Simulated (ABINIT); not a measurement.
**NaHO (R3m): G0W0 in ABINIT against the screening cutoff in the self-energy**

How does the gap of NaHO (R3m) converge in the screening cutoff in the self-energy?

Calculated with ABINIT 10.8.3; LDA and many-body steps on it, plane waves.

### 1. Set-up

It takes space group R3m (No. 160, trigonal). The conventional cell has a = 3.811 Å, b = 3.811 Å, c = 7.622 Å, α = 90.00°, β = 90.00°, γ = 120.00°. Nearest to Na lie 3 H at 2.26 Å and 6 O at 2.44 to 2.65 Å. Nearest to H lie 1 O at 0.97 Å and 3 Na at 2.26 Å. Nearest to O lie 1 H at 0.97 Å and 6 Na at 2.44 to 2.65 Å. Farther neighbours and most contacts between anions are not listed.

The cell and positions are those that the Materials Project relaxed with its own functionals (PBE, PBE+U or r2SCAN), kept fixed.

### 2. Screening, 4×4×4 mesh, 59 bands, screening to 176.9 eV

This step: ABINIT 10.8.3; RPA screening on LDA, plane waves, norm-conserving pseudopotentials.

The RPA dielectric matrix is built and inverted for each q.

run.abi

```
acell 3*1.0 Angstrom
rprim 
  1.905653384186 1.100229494321 2.540512334809
  -1.905653384186 1.100229494321 2.540512334809
  -0.000000000000 -2.200458988704 2.540512334782
ntypat 3
znucl 11 1 8
natom 3
typat 1 2 3
xred 
  0.014030000000 0.014030000000 0.014030000000
  0.613306000000 0.613306000000 0.613306000000
  0.485869000000 0.485869000000 0.485869000000
pp_dirpath "pseudos"
pseudos "Na.upf, H.upf, O.upf"
ecut 38
ngkpt 4 4 4
nshiftk 1
shiftk 0 0 0
kptopt 1
chksymbreak 0
istwfk *1
occopt 1
irdwfk 1
optdriver 3
nband 59
ecuteps 6.5
inclvkb 2
awtr 1
symchi 1
indata_prefix "in"
outdata_prefix "out"
tmpdata_prefix "tmp"
```

On the command line:

```bash
> OMP_NUM_THREADS=1 mpirun -n 4 abinit run.abi > log
```

The log of the run:

```text
.Version 10.8.3 of ABINIT. v10.8.2 released Aug 2026.

 Symmetries : space group R3 m (#160); Bravais hR (rhombohedral)
[... echo of the input left out ...]
== DATASET  1 ==================================================================
-   mpi_nproc: 4, omp_nthreads: 1 (-1 if OMP is not activated)

--- !DatasetInfo
iteration_state: {dtset: 1, }
dimensions: {natom: 3, nkpt: 13, mband: 59, nsppol: 1, nspinor: 1, nspden: 1, mpw: 2428, }
cutoff_energies: {ecut:  38.0, pawecutdg:  -1.0, }
electrons: {nelect:   1.60000000E+01, charge:   0.00000000E+00, occopt:   1.00000000E+00, tsmear:   1.00000000E-02, }

 SCREENING: Calculation of the susceptibility and dielectric matrices

 Based on a program developped by R.W. Godby, V. Olevano, G. Onida, and L. Reining.
 Incorporated in ABINIT by V. Olevano, G.-M. Rignanese, and M. Torrent.
.Using double precision arithmetic ; gwpc =  8

[... cell and pseudopotentials left out ...]
--------------------------------------------------------------------------------

 ==== K-mesh for the wavefunctions ====
 Number of points in the irreducible wedge :    13
[... list of points left out ...]
 Together with  6 symmetry operations and time-reversal symmetry
 yields    64 points in the full Brillouin Zone.

 ==== Q-mesh for the screening function ====
 Number of points in the irreducible wedge :    13
[... list of points left out ...]
 Together with  6 symmetry operations and time-reversal symmetry
 yields    64 points in the full Brillouin Zone.

 setmesh: FFT mesh size selected  =    25x   25x   25
          total number of points  =        15625

 vcoul_init : cutoff-mode = AUXILIARY_FUNCTION
 q-points for optical limit:   1
     1)      0.000010    0.000020    0.000030

- screening: taking advantage of time-reversal symmetry
- Maximum band index for partially occupied states nbvw = 8
- Remaining bands to be divided among processors   nbcw = 51
- Number of bands treated by each node ~12

 Number of electrons calculated from density =   16.0000; Expected =   16.0000
 average of density, n =  0.074186
 r_s =    1.4764
 omega_plasma =   26.2735 [eV]

 calculating chi0 at frequencies [eV] :
  1    0.000000E+00    0.000000E+00
  2    0.000000E+00    2.627347E+01

--------------------------------------------------------------------------------
  q-point number  1        q = ( 0.000000, 0.000000, 0.000000) [r.l.u.]
--------------------------------------------------------------------------------
[... chi0 elements left out ...]
 For q-point:  0.000010 0.000020 0.000030
  dielectric constant =   2.3566
  dielectric constant without local fields =   2.5905

  Average fulfillment of the sum rule on Im[epsilon] for q-point    1 :     49.15  [%]
[... wings left out ...]
  q-point number  2        q = ( 0.250000, 0.000000, 0.000000) [r.l.u.]
--------------------------------------------------------------------------------
[... chi0 elements left out ...]
  Average fulfillment of the sum rule on Im[epsilon] for q-point    2 :     63.41  [%]

 [... 11 further q-points ...]
```

Run time: 38 s. Hardware: 4 MPI ranks of Arm Neoverse N1, shared host; peak memory 0.58 GiB; 2.5 min of CPU time.

This step gave:

- ε∞ with local fields, on this mesh, along the program's q direction: 2.357
- the same without local fields: 2.591
- plasma frequency: 26.27 eV
- plane waves in the screening matrix: 161

Local fields lower ε∞ by 9 %. On a Γ-centred mesh this coarse the value itself is usually too large, while a short band sum pulls it down.

### 3. 0.7 Ha

This step: G0W0 on LDA, plane waves, norm-conserving pseudopotentials.

run.abi, as its differences from that of step 2:

```diff
@@ -24,8 +24,15 @@
 irdwfk 1
-optdriver 3
+optdriver 4
 nband 59
-ecuteps 6.5
-inclvkb 2
-awtr 1
-symchi 1
+gwcalctyp 0
+ecutsigx 38
+symsigma 1
+nkptgw 1
+kptgw 
+  0.0000000000 0.0000000000 0.0000000000
+bdgw 
+  7 11
+ecuteps 0.7
+irdscr 1
+ppmodel 1
 indata_prefix "in"
```

The log of the run:

```text
.Version 10.8.3 of ABINIT. v10.8.2 released Aug 2026.

 Symmetries : space group R3 m (#160); Bravais hR (rhombohedral)
[... echo of the input left out ...]
== DATASET  1 ==================================================================
-   mpi_nproc: 4, omp_nthreads: 1 (-1 if OMP is not activated)

--- !DatasetInfo
iteration_state: {dtset: 1, }
dimensions: {natom: 3, nkpt: 13, mband: 59, nsppol: 1, nspinor: 1, nspden: 1, mpw: 2428, }
cutoff_energies: {ecut:  38.0, pawecutdg:  -1.0, }
electrons: {nelect:   1.60000000E+01, charge:   0.00000000E+00, occopt:   1.00000000E+00, tsmear:   1.00000000E-02, }

 SIGMA: Calculation of the GW corrections

 Based on a program developped by R.W. Godby, V. Olevano, G. Onida, and L. Reining.
 Incorporated in ABINIT by V. Olevano, G.-M. Rignanese, and M. Torrent.
.Using double precision arithmetic ; gwpc =  8

[... cell and pseudopotentials left out ...]
--------------------------------------------------------------------------------

 ==== K-mesh for the wavefunctions ====
 Number of points in the irreducible wedge :    13
[... list of points left out ...]
 Together with  6 symmetry operations and time-reversal symmetry
 yields    64 points in the full Brillouin Zone.

 ==== Q-mesh for screening function ====
 Number of points in the irreducible wedge :    13
[... list of points left out ...]
 Together with  6 symmetry operations and time-reversal symmetry
 yields    64 points in the full Brillouin Zone.

 vcoul_init : cutoff-mode = AUXILIARY_FUNCTION
 q-points for optical limit:   1
     1)      0.000010    0.000020    0.000030
 setmesh: FFT mesh size selected  =    36x   36x   36
          total number of points  =        46656

 Number of electrons calculated from density =   16.0000; Expected =   16.0000
 average of density, n =  0.074186
 r_s =    1.4764
 omega_plasma =   26.2735 [eV]

 === KS Band Gaps ===
  >>>> For spin  1
   Minimum direct gap =   3.0749 [eV], located at k-point      :   0.0000  0.0000  0.0000
   Fundamental gap    =   3.0749 [eV], Top of valence bands at :   0.0000  0.0000  0.0000
                                       Bottom of conduction at :   0.0000  0.0000  0.0000
 SIGMA fundamental parameters:
 PLASMON POLE MODEL  1
 number of plane-waves for SigmaX                 2413
 number of plane-waves for SigmaC and W              7
 number of plane-waves for wavefunctions          2413
 number of bands                                    59
 number of independent spin polarizations            1
 number of spinorial components                      1
 number of k-points in IBZ                          13
 number of q-points in IBZ                          13
 number of symmetry operations                       6
 number of k-points in BZ                           64
 number of q-points in BZ                           64
 number of frequencies for dSigma/dE                 9
 frequency step for dSigma/dE [eV]                0.25
 number of omega for Sigma on real axis              0
 max omega for Sigma on real axis  [eV]           0.00
 zcut for avoiding poles [eV]                     0.10

 EPSILON^-1 parameters (SCR file):
 dimension of the eps^-1 matrix on file            161
 dimension of the eps^-1 matrix used                 7
 number of plane-waves for wavefunctions          2413
 number of bands                                    59
 number of q-points in IBZ                          13
 number of frequencies                               2
 number of real frequencies                          1
 number of imag frequencies                          1

 matrix elements of self-energy operator (all in [eV])

 Perturbative Calculation

--- !SelfEnergy_ee
iteration_state: {dtset: 1, }
kpoint     : [   0.000,    0.000,    0.000, ]
spin       : 1
KS_gap     :    3.075
QP_gap     :    7.458
Delta_QP_KS:    4.383
data: !SigmaeeData |
     Band     E0 <VxcDFT>   SigX SigC(E0)      Z dSigC/dE  Sig(E)    E-E0       E
        7  -0.702 -18.927 -24.865   2.803   0.865  -0.156 -21.639  -2.712  -3.414
        8  -0.702 -18.927 -24.865   2.803   0.865  -0.156 -21.639  -2.712  -3.414
        9   2.373 -10.279  -5.721  -2.667   0.884  -0.131  -8.608   1.672   4.044
       10  12.151  -7.750  -2.331  -3.081   0.878  -0.139  -5.697   2.054  14.205
       11  12.151  -7.750  -2.331  -3.081   0.878  -0.139  -5.697   2.054  14.205

== END DATASET(S) ==============================================================
================================================================================

 -outvars: echo values of variables after computation  --------
           etotal      0.0000000000E+00
            nband          59
             nkpt          13
          spgroup         160
 [... the other variables as echoed above ...]

 Calculation completed.
```

Run time: 3.4 s. Hardware: 4 MPI ranks; peak memory 0.42 GiB; 13 s of CPU time.

Numbers from this step:

```
G0W0 gap on the points computed              : 7.458 eV
starting gap on the mesh                     : 3.075 eV
k of the valence top                         : 0, 0, 0
k of the conduction bottom                   : 0, 0, 0
Z at the valence top                         : 0.865
Z at the conduction bottom                   : 0.884
least direct G0W0 gap on the computed points : 7.458 eV
```

### 4. 1.3 Ha

run.abi, as its differences from that of step 3:

```diff
@@ -34,3 +34,3 @@
   7 11
-ecuteps 0.7
+ecuteps 1.3
 irdscr 1
```

The log of the run:

```text
.Version 10.8.3 of ABINIT. v10.8.2 released Aug 2026.

 Symmetries : space group R3 m (#160); Bravais hR (rhombohedral)
[... echo of the input left out ...]
== DATASET  1 ==================================================================
-   mpi_nproc: 4, omp_nthreads: 1 (-1 if OMP is not activated)

--- !DatasetInfo
iteration_state: {dtset: 1, }
dimensions: {natom: 3, nkpt: 13, mband: 59, nsppol: 1, nspinor: 1, nspden: 1, mpw: 2428, }
cutoff_energies: {ecut:  38.0, pawecutdg:  -1.0, }
electrons: {nelect:   1.60000000E+01, charge:   0.00000000E+00, occopt:   1.00000000E+00, tsmear:   1.00000000E-02, }

 SIGMA: Calculation of the GW corrections

 Based on a program developped by R.W. Godby, V. Olevano, G. Onida, and L. Reining.
 Incorporated in ABINIT by V. Olevano, G.-M. Rignanese, and M. Torrent.
.Using double precision arithmetic ; gwpc =  8

[... cell and pseudopotentials left out ...]
--------------------------------------------------------------------------------

 ==== K-mesh for the wavefunctions ====
 Number of points in the irreducible wedge :    13
[... list of points left out ...]
 Together with  6 symmetry operations and time-reversal symmetry
 yields    64 points in the full Brillouin Zone.

 ==== Q-mesh for screening function ====
 Number of points in the irreducible wedge :    13
[... list of points left out ...]
 Together with  6 symmetry operations and time-reversal symmetry
 yields    64 points in the full Brillouin Zone.

 vcoul_init : cutoff-mode = AUXILIARY_FUNCTION
 q-points for optical limit:   1
     1)      0.000010    0.000020    0.000030
 setmesh: FFT mesh size selected  =    36x   36x   36
          total number of points  =        46656

 Number of electrons calculated from density =   16.0000; Expected =   16.0000
[...]
number of q-points in IBZ                          13
 number of symmetry operations                       6
 number of k-points in BZ                           64
 number of q-points in BZ                           64
 number of frequencies for dSigma/dE                 9
 frequency step for dSigma/dE [eV]                0.25
 number of omega for Sigma on real axis              0
 max omega for Sigma on real axis  [eV]           0.00
 zcut for avoiding poles [eV]                     0.10

 EPSILON^-1 parameters (SCR file):
 dimension of the eps^-1 matrix on file            161
 dimension of the eps^-1 matrix used                15
 number of plane-waves for wavefunctions          2413
 number of bands                                    59
 number of q-points in IBZ                          13
 number of frequencies                               2
 number of real frequencies                          1
 number of imag frequencies                          1

 matrix elements of self-energy operator (all in [eV])

 Perturbative Calculation

--- !SelfEnergy_ee
iteration_state: {dtset: 1, }
kpoint     : [   0.000,    0.000,    0.000, ]
spin       : 1
KS_gap     :    3.075
QP_gap     :    6.552
Delta_QP_KS:    3.477
data: !SigmaeeData |
     Band     E0 <VxcDFT>   SigX SigC(E0)      Z dSigC/dE  Sig(E)    E-E0       E
        7  -0.702 -18.927 -24.865   3.405   0.832  -0.202 -21.034  -2.107  -2.809
        8  -0.702 -18.927 -24.865   3.405   0.832  -0.202 -21.034  -2.107  -2.809
        9   2.373 -10.279  -5.721  -2.990   0.874  -0.144  -8.909   1.371   3.743
       10  12.151  -7.750  -2.331  -3.461   0.869  -0.151  -6.049   1.702  13.853
       11  12.151  -7.750  -2.331  -3.461   0.869  -0.151  -6.049   1.702  13.853

== END DATASET(S) ==============================================================
================================================================================

 -outvars: echo values of variables after computation  --------
           etotal      0.0000000000E+00
            nband          59
             nkpt          13
          spgroup         160
 [... the other variables as echoed above ...]

 Calculation completed.
```

Elapsed: 3.6 s, on 4 MPI ranks; peak memory 0.42 GiB; 14 s of CPU time.

Numbers from this step:

```
G0W0 gap on the points computed              : 6.552 eV
starting gap on the mesh                     : 3.075 eV
k of the valence top                         : 0, 0, 0
k of the conduction bottom                   : 0, 0, 0
Z at the valence top                         : 0.832
Z at the conduction bottom                   : 0.874
least direct G0W0 gap on the computed points : 6.552 eV
```

### 5. 2.3 Ha

The self-energy is evaluated for the states that the input lists, and the levels follow from it, in one-shot runs by the linearised quasiparticle equation.

run.abi, as its differences from that of step 4:

```diff
@@ -34,3 +34,3 @@
   7 11
-ecuteps 1.3
+ecuteps 2.3
 irdscr 1
```

The log of the run:

```text
.Version 10.8.3 of ABINIT. v10.8.2 released Aug 2026.

 Symmetries : space group R3 m (#160); Bravais hR (rhombohedral)
[... echo of the input left out ...]
== DATASET  1 ==================================================================
-   mpi_nproc: 4, omp_nthreads: 1 (-1 if OMP is not activated)

--- !DatasetInfo
iteration_state: {dtset: 1, }
dimensions: {natom: 3, nkpt: 13, mband: 59, nsppol: 1, nspinor: 1, nspden: 1, mpw: 2428, }
cutoff_energies: {ecut:  38.0, pawecutdg:  -1.0, }
[...]
9   2.373 -10.279  -5.721  -3.014   0.870  -0.149  -8.936   1.344   3.716
       10  12.151  -7.750  -2.331  -3.504   0.868  -0.151  -6.086   1.664  13.815
       11  12.151  -7.750  -2.331  -3.504   0.868  -0.151  -6.086   1.664  13.815

== END DATASET(S) ==============================================================
================================================================================

 -outvars: echo values of variables after computation  --------
           etotal      0.0000000000E+00
            nband          59
             nkpt          13
          spgroup         160
 [... the other variables as echoed above ...]

 Calculation completed.
```

It took 3.6 s on 4 MPI ranks; peak memory 0.42 GiB.

This step gave:

| Item | Value |
| --- | --- |
| G0W0 gap on the points computed | 6.188 eV |
| starting gap on the mesh | 3.075 eV |
| k of the valence top | 0, 0, 0 |
| k of the conduction bottom | 0, 0, 0 |
| least direct G0W0 gap on the computed points | 6.188 eV |

The gap on the mesh goes from 3.07 eV to 6.19 eV, a correction of +3.11 eV.

(Part 1 of 2 ends here.)

[Paths, hosts, dates, memory and timing lines, banners, echoed tables and standing remarks are left out of the program output.]

[Logs are printed without paths, hosts, clocks, repeated set-up lines and the standing remarks that a program may print on its own settings, such as how far it seeks lower states.]

[Runs of the session that timed out or met a known fault of the program may be left out.]

[Hosts, paths, dates, database ids (printed as entryN), source tags and the programs' standing remarks are cut or masked in the printed files.]

[G0W0 gaps are taken among the corrected bands and points alone; a level outside them can change the order at an edge.]

[Where the unnamed code stands beside ABINIT at settings called matched, ABINIT's density can come from a denser mesh and the files from another edition; pairs whose starting gaps differed by over 0.03 eV were left out, so agreement reads better than it is.]
